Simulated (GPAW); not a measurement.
K2S (Fm-3m): how ε∞ follows the gap

The empty bands of K2S (Fm-3m) are shifted up rigidly by Δ, and ε∞ is computed for each shift.

It takes space group Fm-3m (No. 225, cubic). The conventional cell has a = 7.391 Å, b = 7.391 Å, c = 7.391 Å, α = 90.00°, β = 90.00°, γ = 90.00°. K on site c is surrounded by 4 S at 3.20 Å. S on site a has 8 K at 3.20 Å as nearest neighbours.

Method: GPAW 26.7.0, PBE, RPA, k-mesh 7×7×7, local fields up to 50 eV, Lorentzian half width 0.15 eV.

Launch of the response step: `OMP_NUM_THREADS=1 python df.py`. The series took 4.6 min in all, its band step included, on 1 thread of Arm Neoverse V1, on a shared host.

```tsv
Δ (eV)	ε∞
0.00	2.832
0.40	2.732
0.80	2.646
1.20	?
1.60	2.502
2.00	2.441
```

With one effective transition at E₀ and fixed dipole strength, ε∞ − 1 = A/(E₀ + Δ), so 1/(ε∞ − 1) is linear in Δ.

Working, on the rows shown:

| x = Δ (eV) | y = 1/(ε∞ − 1) |
| --- | --- |
| 0 | 0.545852 |
| 0.4 | 0.577367 |
| 0.8 | 0.607533 |
| 1.6 | 0.665779 |
| 2 | 0.693963 |

Means: x̄ = 0.96, ȳ = 0.6181. Σ(x − x̄)(y − ȳ) = 0.2033, Σ(x − x̄)² = 2.752. Slope = 0.2033 / 2.752 = 0.07386; intercept = ȳ − slope · x̄ = 0.54719. Turned back into ε∞, the line misses the rows shown by at most 0.0045.

Problem. What does the fit predict for the withheld row, and how well does it do?

Solution. At x = 1.2 the line gives y = 0.63583, that is 2.573. The run gave 2.570, so the interpolation is off by 0.0028, 0.7 % of the range in the table.

Refitted with all rows, the slope is 0.07394 and the intercept 0.5473. These give E₀ = intercept/slope = 7.4 eV, far above the least direct gap of 2.60 eV: most of the screening comes from transitions well over the edge. Over the first step ε∞ falls by 9 % per eV. Excitons are left out; PBE gaps are as a rule too small. The values come from a sum over the points of one k-mesh and carry its error, which grows as the direct gap shrinks.

[Logs are printed without paths, hosts, clocks, repeated set-up lines and the standing remarks that a program may print on its own settings, such as how far it seeks lower states.]
